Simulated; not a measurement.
# G0W0 on several functionals: CrPbO4 (Crocoite)

Aim: G0W0 for CrPbO4 (Crocoite) on several starting functionals, at one mesh, band count and screening cutoff.

Calculated with an electronic-structure code; G0W0 on several functionals, plane waves, PAW.

**1. Set-up**

Symmetry: P2_1/c, No. 14, monoclinic system. Conventional cell: a = 6.790 Å, b = 7.430 Å, c = 8.718 Å, α = 90.00°, β = 127.10°, γ = 90.00°. Nearest to Cr lie 4 O at 1.63 to 1.66 Å. Pb has 6 O at 2.46 to 2.73 Å nearest. Nearest to O lie 1 Cr at 1.66 Å and 2 Pb at 2.46 to 2.54 Å. Nearest to O lie 1 Cr at 1.64 Å and 1 Pb at 2.47 Å. Nearest to O lie 1 Cr at 1.64 Å and 1 Pb at 2.53 Å. Nearest to O lie 1 Cr at 1.63 Å and 2 Pb at 2.56 to 2.73 Å. Farther neighbours and most contacts between anions are not listed.

Geometry: measured cell, ions relaxed with LDA. The runs that relaxed it are not among those shown. Spin-orbit coupling is left out unless a step names it. The default PAW set here is soft_2. Its files were made with PBE.

**2. G0W0 on LDA**

Now the one-shot GW correction: screening in the RPA, then the self-energy of the levels asked for.

This step: G0W0 on LDA, plane waves, PAW.

File input.yaml:

```yaml
crystal:
  lattice:
    - [6.79, 0.0, 0.0]
    - [0.0, 7.43, 0.0]
    - [-5.2586571924, 0.0, 6.9533725059]
  atoms:
    - { symbol: Cr, position: [0.6827455781, 0.1648256637, 0.7987421291] }
    - { symbol: Cr, position: [0.3172544219, 0.6648256637, 0.7012578709] }
    - { symbol: Cr, position: [0.3172544219, 0.8351743363, 0.2012578709] }
    - { symbol: Cr, position: [0.6827455781, 0.3351743363, 0.2987421291] }
    - { symbol: Pb, position: [0.1871410961, 0.1341125341, 0.7842370291] }
    - { symbol: Pb, position: [0.8128589039, 0.6341125341, 0.7157629709] }
    - { symbol: Pb, position: [0.8128589039, 0.8658874659, 0.2157629709] }
    - { symbol: Pb, position: [0.1871410961, 0.3658874659, 0.2842370291] }
    - { symbol: O, position: [0.6494316439, 0.0945511798, 0.9623487129] }
    - { symbol: O, position: [0.3505683561, 0.5945511798, 0.5376512871] }
    - { symbol: O, position: [0.3505683561, 0.9054488202, 0.0376512871] }
    - { symbol: O, position: [0.6494316439, 0.4054488202, 0.4623487129] }
    - { symbol: O, position: [0.8549356126, 0.3467126587, 0.8754310506] }
    - { symbol: O, position: [0.1450643874, 0.8467126587, 0.6245689494] }
    - { symbol: O, position: [0.1450643874, 0.6532873413, 0.1245689494] }
    - { symbol: O, position: [0.8549356126, 0.1532873413, 0.3754310506] }
    - { symbol: O, position: [0.1828208078, 0.5129152685, 0.7454805302] }
    - { symbol: O, position: [0.8171791922, 1.0129152685, 0.7545194698] }
    - { symbol: O, position: [0.8171791922, 0.4870847315, 0.2545194698] }
    - { symbol: O, position: [0.1828208078, -0.0129152685, 0.2454805302] }
    - { symbol: O, position: [0.4038137271, 0.2105375638, 0.6106746281] }
    - { symbol: O, position: [0.5961862729, 0.7105375638, 0.8893253719] }
    - { symbol: O, position: [0.5961862729, 0.7894624362, 0.3893253719] }
    - { symbol: O, position: [0.4038137271, 0.2894624362, 0.1106746281] }
kpoints:
  mp_grid: { grid: [2, 2, 2] }
hamiltonian:
  xc: lda
scf:
  occupations: { method: fixed }
gw:
  n_empty_bands: 427
  ecut_chi: 66
  qp_bands: [v4, c4]
  qp_kpoints: band_edges
  screening: { model: contour_deformation }
```

The run is started by

```console
> dft run input.yaml --threads 24 --pin off --max-ram 82944MiB --backend cuda --events-out ev --progress --plain --runs-dir out --devices 1 --max-vram 78GiB
```

Numbers of over 12 decimals in the logs are rounded to 6 here.

The log of the run:

```text
GPUs: using 1 of 1 available (devices: 1).
Engine: dft, aarch64-unknown-linux-gnu
Pseudopotentials: kind: paw
Pseudopotential: Cr, paw, valence charge 14, recommended cutoff 420 eV (normal), Cr.paw
Pseudopotential: Pb, paw, valence charge 14, recommended cutoff 420 eV (normal), Pb.paw
Pseudopotential: O, paw, valence charge 6, recommended cutoff 420 eV (normal), O.paw
Functional definition: SPW92
  exchange = slater_x
  correlation = pw_c
[...]
Crystal: 24 atoms, lattice volume = 350.796 Å³
Basis set: ecut = 420 eV, 6843 PW (Γ)
Bands: 128, of which v1, the nominal top of the filled ones, is band 104 counted from 1 (103 counted from 0)
Symmetry: 4 space group operations
Space group: P21/c (ITA 14), of the structure as read, at distance tolerance 7.1e-5 Å
k-points: 8
Non-local potential: Cr, projectors of the file, l = 0: 3, l = 1: 2, l = 2: 3, l = 3: 1
Non-local potential: Pb, projectors of the file, l = 0: 2, l = 1: 2, l = 2: 2, l = 3: 2
Non-local potential: O, projectors of the file, l = 0: 2, l = 1: 2, l = 2: 1
PAW form: soft (Blöchl's): semilocal exchange-correlation on the pseudo side does not see the compensation charge
PAW frozen core: Cr, regenerated for the run's functional, and the local potential with it (the file was generated under x = pbe(κ = 0.804, μ = 0.219515), c = pbe(β = 0.066725))
PAW frozen core: Pb, regenerated for the run's functional, and the local potential with it (the file was generated under x = pbe(κ = 0.804, μ = 0.219515), c = pbe(β = 0.066725))
PAW frozen core: O, regenerated for the run's functional, and the local potential with it (the file was generated under x = pbe(κ = 0.804, μ = 0.219515), c = pbe(β = 0.066725))
PAW one-centre angular grid: Cr, 590 points (default); XC on 64 Gauss nodes
PAW one-centre angular grid: Pb, 590 points (default); XC on 64 Gauss nodes
PAW one-centre angular grid: O, 110 points (default); XC on 64 Gauss nodes
Initial density: superposition of atomic densities (neutral atoms: chi_scale 0, normalization atom), corrected by the library's trained network
Initial wavefunctions: pseudopotential atomic-orbital guess
[...]
Functional: x = slater, c = lda
SCF iter   1: F=—  HF=-68584.890297 eV  |F-HF|=—  |Δ(HF+E_count)|=         —  Δρ=1.95e-2  dr2=1.33e0  ethr=1.77e-3  ⟨swp⟩=5.0  Hψ=3590  notcnv=0  defer=167
preconditioner: auto → Resta (q_TF=auto, 2.501 Å⁻¹)  ε∞=5.9  [insulator: Δε(μ)=1.662 eV  Ē_g=11.895 eV  n_scr=90 (ndim 8)  ℏωp=26.3 eV  f_vac=0.081  ε∞_Penn≈5.9]
SCF iter   2: F=—  HF=-68584.942695 eV  |F-HF|=—  |Δ(HF+E_count)|=   5.24e-2  Δρ=2.66e-2  dr2=2.58e0  ethr=6.39e-4  ⟨swp⟩=2.0  Hψ=1601  notcnv=0  defer=131
SCF iter   3: F=—  HF=-68584.675790 eV  |F-HF|=—  |Δ(HF+E_count)|=   2.67e-1  Δρ=5.04e-3  dr2=7.38e-2  ethr=6.39e-4  ⟨swp⟩=2.0  Hψ=1355  notcnv=0  defer=130
SCF iter   4: F=—  HF=-68584.659543 eV  |F-HF|=—  |Δ(HF+E_count)|=   1.62e-2  Δρ=1.39e-3  dr2=4.76e-3  ethr=3.55e-5  ⟨swp⟩=2.0  Hψ=1299  notcnv=0  defer=172
SCF iter   5: F=—  HF=-68584.659103 eV  |F-HF|=—  |Δ(HF+E_count)|=   4.39e-4  Δρ=9.99e-4  dr2=3.52e-3  ethr=2.29e-6  ⟨swp⟩=2.0  Hψ=1579  notcnv=0  defer=176
SCF iter   6: F=—  HF=-68584.658605 eV  |F-HF|=—  |Δ(HF+E_count)|=   4.98e-4  Δρ=2.24e-4  dr2=1.62e-4  ethr=1.69e-6  ⟨swp⟩=2.0  Hψ=1275  notcnv=0  defer=159
[...]
SCF iter  10: F=—  HF=-68584.658620 eV  |F-HF|=—  |Δ(HF+E_count)|=   3.55e-7  Δρ=1.15e-5  dr2=6.18e-7  ethr=1.38e-9  ⟨swp⟩=2.0  Hψ=1312  notcnv=0  defer=128
SCF iter  11: F=—  HF=-68584.658620 eV  |F-HF|=—  |Δ(HF+E_count)|=   1.04e-7  Δρ=1.46e-5  dr2=7.58e-7  ethr=2.97e-10  ⟨swp⟩=2.0  Hψ=1528  notcnv=0  defer=128
SCF iter  12: F=-68584.658620 eV  HF=-68584.658620 eV  |F-HF|=1.14e-8  |Δ(HF+E_count)|=   9.85e-8  Δρ=2.81e-6  dr2=3.42e-8  ethr=4.81e-11  ⟨swp⟩=7.8  Hψ=4155  notcnv=0
SCF 1 converged in 12 iterations: F = -68584.658620 eV  dr2 = 3.42e-8
  greatest PAW one-centre occupation: 1.001 electrons in one spin orbital (limit 2), on the Cr atom at site 3 (counted from 0), in its partial waves of l = 0
[...]
NSCF: frozen V_eff on 8 k-points
[...]
SCF converged after 12 iterations
[...]
1   101      4.8091   -25.0281     4.3747   -20.6506  0.7057     4.8063     4.8063  root
     1   102      4.8091   -25.0281     4.3747   -20.6506  0.7057     4.8063     4.8063  root
     1   103      4.9616   -25.0849     4.3045   -20.7834  0.7078     4.9647     4.9647  root
     1   104      4.9616   -25.0849     4.3045   -20.7834  0.7078     4.9647     4.9647  root
     1   105      7.9401   -18.7589    -4.9457   -25.6465  0.7056     9.9770     9.8820  root ?
     1   106      7.9401   -18.7589    -4.9457   -25.6465  0.7056     9.9770     9.8820  root ?
     1   107      8.1604   -19.0858    -4.9018   -25.9190  0.7000    10.1919    10.0918  root ?
     1   108      8.1604   -19.0858    -4.9018   -25.9190  0.7000    10.1919    10.0918  root ?
     2   101      4.9017   -25.3964     4.6318   -20.7307  0.7026     4.8678     4.8678  root
     2   102      4.9017   -25.3964     4.6318   -20.7307  0.7026     4.8678     4.8678  root
     2   103      5.1113   -24.1985     3.3267   -21.0054  0.7267     5.2446     5.2449  root
     2   104      5.1113   -24.1985     3.3267   -21.0054  0.7267     5.2446     5.2449  root
     2   105      7.9501   -18.7470    -4.9224   -25.4501  0.7071     9.9576     9.7307  root ?
     2   106      7.9501   -18.7470    -4.9224   -25.4501  0.7071     9.9576     9.7307  root ?
     2   107      8.0233   -18.8308    -4.8928   -25.6557  0.7061    10.0481     9.9554  root ?
     2   108      8.0233   -18.8308    -4.8928   -25.6557  0.7061    10.0481     9.9554  root ?
     3   101      4.9045   -24.5524     4.0438   -20.5170  0.7133     4.9129     4.9129  root
     3   102      4.9045   -24.5524     4.0438   -20.5170  0.7133     4.9129     4.9129  root
     3   103      4.9421   -25.3187     4.5141   -20.7871  0.7050     4.9246     4.9247  root
     3   104      4.9421   -25.3187     4.5141   -20.7871  0.7050     4.9246     4.9247  root
     3   105      7.9847   -18.8056    -4.9232   -25.6640  0.7045    10.0151     9.9199  root ?
     3   106      7.9847   -18.8056    -4.9232   -25.6640  0.7045    10.0151     9.9199  root ?
     3   107      8.0770   -18.9534    -4.9206   -25.8027  0.7031    10.1040    10.0057  root ?
     3   108      8.0770   -18.9534    -4.9206   -25.8027  0.7031    10.1040    10.0057  root ?
     4   101      4.8201   -25.4225     4.6684   -20.7267  0.7026     4.7927     4.7927  root
     4   102      4.9338   -24.5153     3.7903   -20.7587  0.7204     4.9675     4.9676  root
     4   103      5.3130   -25.1237     4.0840   -21.0750  0.7151     5.3483     5.3483  root
     4   104      5.4718   -23.6283     3.0066   -20.7308  0.7424     5.5807     5.5810  root
     4   105      7.3084   -17.8693    -4.8911   -24.6710  0.7236     9.2976     9.2190  root ?
     4   106      7.7816   -17.9998    -5.0368   -24.9599  0.7141     9.7934     9.7048  root ?
     4   107      7.8243   -18.0031    -5.0180   -24.9380  0.7144     9.8316     9.7412  root ?
     4   108      7.8280   -18.4819    -4.9909   -25.4251  0.7096     9.8703     9.7803  root ?
     5   101      4.9801   -25.3011     4.5236   -20.7465  0.7051     4.9492     4.9492  root
     5   102      4.9801   -25.3011     4.5236   -20.7465  0.7051     4.9492     4.9492  root
     5   103      5.5140   -23.8824     3.0536   -20.9734  0.7376     5.6582     5.6586  root
     5   104      5.5140   -23.8824     3.0536   -20.9734  0.7376     5.6582     5.6586  root
     5   105      7.5798   -18.1624    -4.9121   -24.9774  0.7176     9.5776     9.4827  root ?
     5   106      7.5798   -18.1624    -4.9121   -24.9774  0.7176     9.5776     9.4827  root ?
     5   107      7.8963   -18.1425    -5.1286   -25.0527  0.7119     9.9022     9.6779  root ?
     5   108      7.8963   -18.1425    -5.1286   -25.0527  0.7119     9.9022     9.6779  root ?
     6   101      5.0328   -25.0306     4.2187   -20.8214  0.7103     5.0422     5.0422  root
     6   102      5.0328   -25.0306     4.2187   -20.8214  0.7103     5.0422     5.0422  root
     6   103      5.2775   -24.3415     3.4528   -20.9754  0.7300     5.3641     5.3643  root
     6   104      5.2775   -24.3415     3.4528   -20.9754  0.7300     5.3641     5.3643  root
     6   105      7.5835   -18.2046    -4.9640   -25.0928  0.7165     9.5959     9.5078  root
     6   106      7.5835   -18.2046    -4.9640   -25.0928  0.7165     9.5959     9.5078  root
     6   107      7.8966   -18.2937    -4.9934   -25.2126  0.7106     9.9141     9.8220  root ?
     6   108      7.8966   -18.2937    -4.9934   -25.2126  0.7106     9.9141     9.8220  root ?
     7   101      4.8554   -24.9917     4.2339   -20.7614  0.7096     4.8590     4.8590  root
     7   102      4.8554   -24.9917     4.2339   -20.7614  0.7096     4.8590     4.8590  root
     7   103      5.4068   -23.8447     3.1622   -20.8023  0.7348     5.5264     5.5266  root
     7   104      5.4068   -23.8447     3.1622   -20.8023  0.7348     5.5264     5.5266  root
     7   105      7.7146   -18.3605    -4.9516   -25.2418  0.7132     9.7303     9.6444  root ?
     7   106      7.7146   -18.3605    -4.9516   -25.2418  0.7132     9.7303     9.6444  root ?
     7   107      7.7648   -18.3111    -4.8881   -25.1081  0.7132     9.7673     9.6737  root ?
     7   108      7.7648   -18.3111    -4.8881   -25.1081  0.7132     9.7673     9.6737  root ?
```

Elapsed: 7.2 s, on 1 × NVIDIA GB200 (shared by 2 runs) with 24 threads of Arm Neoverse V2, shared host; peak memory 2.3 GiB.

This step gave:

| Property | Result |
| --- | --- |
| bands summed | 531 |
| RPA ε∞ on this mesh (eigenvalues) | 4.651, 4.981, 6.693 |
| plane waves in the screening matrix | 431 |
| q-points in the mesh | 8 |
| G0W0 gap on the mesh | 3.560 eV |
| k of the valence top | -0.5, 0, -0.5 |
| k of the conduction bottom | -0.5, 0, 0 |
| starting gap on the mesh | 1.794 eV |
| Z at the valence top | 0.7376 |
| Z at the conduction bottom | 0.7236 |
| least direct G0W0 gap on the computed points | 3.638 eV |

The gap on the mesh goes from 1.79 eV to 3.56 eV, a correction of +1.77 eV. The program marks an edge row as in doubt. Between the two edge states, bare exchange in place of the xc potential would open the gap by 9.71 eV, and correlation takes back 7.94 eV.

**3. G0W0 on r2SCAN**

One-shot GW remembers its start. Another functional's orbitals and levels show by how much.

This step: G0W0 on r2SCAN, plane waves, PAW.

Changes to input.yaml since step 2:

```diff
@@ -33,3 +33,3 @@
 hamiltonian:
-  xc: lda
+  xc: r2scan
 scf:
```

The log of the run:

```text
GPUs: using 1 of 1 available (devices: 1).
[...]
Crystal: 24 atoms, lattice volume = 350.796 Å³
Basis set: ecut = 500 eV, 8913 PW (Γ), exchange–correlation on 200×240×256 points (64 copies of the dense FFT grid, shifted against one another)
Bands: 128, of which v1, the nominal top of the filled ones, is band 104 counted from 1 (103 counted from 0)
Symmetry: 4 space group operations
[...]
k-points: 8
[...]
SCF iter   1: F=—  HF=-70312.394852 eV  |F-HF|=—  |Δ(HF+E_count)|=         —  Δρ=2.59e-2  dr2=2.74e0  dr2_τ=1.26e0  ethr=1.77e-3  ⟨swp⟩=5.0  Hψ=3574  notcnv=0  defer=167
[...]
SCF iter   6: F=—  HF=-70312.288684 eV  |F-HF|=—  |Δ(HF+E_count)|=   1.01e-3  Δρ=2.23e-4  dr2=1.26e-4  dr2_τ=1.31e-5  ethr=4.79e-6  ⟨swp⟩=2.0  Hψ=1289  notcnv=0  defer=176
[...]
SCF iter   9: F=—  HF=-70312.288737 eV  |F-HF|=—  |Δ(HF+E_count)|=   5.95e-7  Δρ=2.32e-5  dr2=2.33e-6  dr2_τ=8.80e-8  ethr=3.37e-9  ⟨swp⟩=2.0  Hψ=1305  notcnv=0  defer=128
[...]
SCF iter  11: F=-70312.288737 eV  HF=-70312.288737 eV  |F-HF|=4.22e-8  |Δ(HF+E_count)|=   6.77e-9  Δρ=4.31e-6  dr2=7.01e-8  dr2_τ=8.74e-9  ethr=4.81e-11  ⟨swp⟩=9.4  Hψ=3732  notcnv=0
SCF 1 converged in 11 iterations: F = -70312.288737 eV  dr2 = 7.01e-8
[...]
SCF converged after 11 iterations
[...]
1   101      4.7959   -25.1447     4.3312   -20.9055  0.7186     4.8877     4.8879  root
     1   102      4.7959   -25.1447     4.3312   -20.9055  0.7186     4.8877     4.8879  root
     1   103      4.9618   -24.9437     3.9854   -21.0702  0.7260     5.0735     5.0738  root
     1   104      4.9618   -24.9437     3.9854   -21.0702  0.7260     5.0735     5.0738  root
     1   105      8.2233   -18.7817    -4.9595   -25.5067  0.7152    10.1197     9.9889  root ?
     1   106      8.2233   -18.7817    -4.9595   -25.5067  0.7152    10.1197     9.9889  root ?
     1   107      8.4335   -19.0838    -4.9182   -25.7741  0.7104    10.3528    10.2056  root ?
     1   108      8.4335   -19.0838    -4.9182   -25.7741  0.7104    10.3528    10.2056  root ?
     2   101      4.8640   -25.5311     4.5787   -21.0524  0.7157     4.9638     4.9640  root
     2   102      4.8640   -25.5311     4.5787   -21.0524  0.7157     4.9638     4.9640  root
     2   103      5.1844   -24.1308     3.1415   -21.1274  0.7428     5.3221     5.3225  root
     2   104      5.1844   -24.1308     3.1415   -21.1274  0.7428     5.3221     5.3225  root
     2   105      8.2393   -18.7746    -4.8182   -25.3434  0.7165    10.1168     9.9899  root ?
     2   106      8.2393   -18.7746    -4.8182   -25.3434  0.7165    10.1168     9.9899  root ?
     2   107      8.3061   -18.8685    -4.9036   -25.5309  0.7152    10.1969    10.0649  root ?
     2   108      8.3061   -18.8685    -4.9036   -25.5309  0.7152    10.1969    10.0649  root ?
[...]
7   101      4.8548   -24.9988     4.0626   -21.0294  0.7254     4.9478     4.9481  root
     7   102      4.8548   -24.9988     4.0626   -21.0294  0.7254     4.9478     4.9481  root
     7   103      5.5011   -23.7792     3.0329   -20.8583  0.7505     5.6128     5.6131  root
     7   104      5.5011   -23.7792     3.0329   -20.8583  0.7505     5.6128     5.6131  root
     7   105      8.0327   -18.4404    -4.9370   -25.0935  0.7217     9.8658     9.7489  root ?
     7   106      8.0327   -18.4404    -4.9370   -25.0935  0.7217     9.8658     9.7489  root ?
     7   107      8.0811   -18.4178    -4.8698   -25.0085  0.7216     9.9150     9.8019  root ?
     7   108      8.0811   -18.4178    -4.8698   -25.0085  0.7216     9.9150     9.8019  root ?
```

The job ended after 10 s (1 × NVIDIA GB200 (shared by 2 runs) with 24 threads; peak memory 3.5 GiB; 35 s of CPU time).

Numbers from this step:

- bands summed: 531
- RPA ε∞ on this mesh (eigenvalues): 4.143, 4.426, 5.763
- plane waves in the screening matrix: 431
- q-points in the mesh: 8
- G0W0 gap on the mesh: 3.579 eV
- k of the valence top: -0.5, 0, -0.5
- k of the conduction bottom: -0.5, 0, 0
- starting gap on the mesh: 2.036 eV
- Z at the valence top: 0.7528
- Z at the conduction bottom: 0.7312
- least direct G0W0 gap on the computed points: 3.656 eV

Against the run with 2×2×2 mesh, 427 empty bands, screening to 66 eV on LDA, the gap moves by +0.018 eV, while the start moved by +0.24 eV.

(Continued in part 2 of 2.)

[Paths, hosts, dates, memory and timing lines, banners, echoed tables and standing remarks are left out of the program output.]

[Logs are printed without paths, hosts, clocks, repeated set-up lines and the standing remarks that a program may print on its own settings, such as how far it seeks lower states.]

[Runs of the session that timed out or met a known fault of the program may be left out.]

[Cells called generated may have been cut or substituted from an entry of the Crystallography Open Database or the Materials Project.]

[Hosts, paths, dates, database ids (printed as entryN), source tags and the programs' standing remarks are cut or masked in the printed files.]
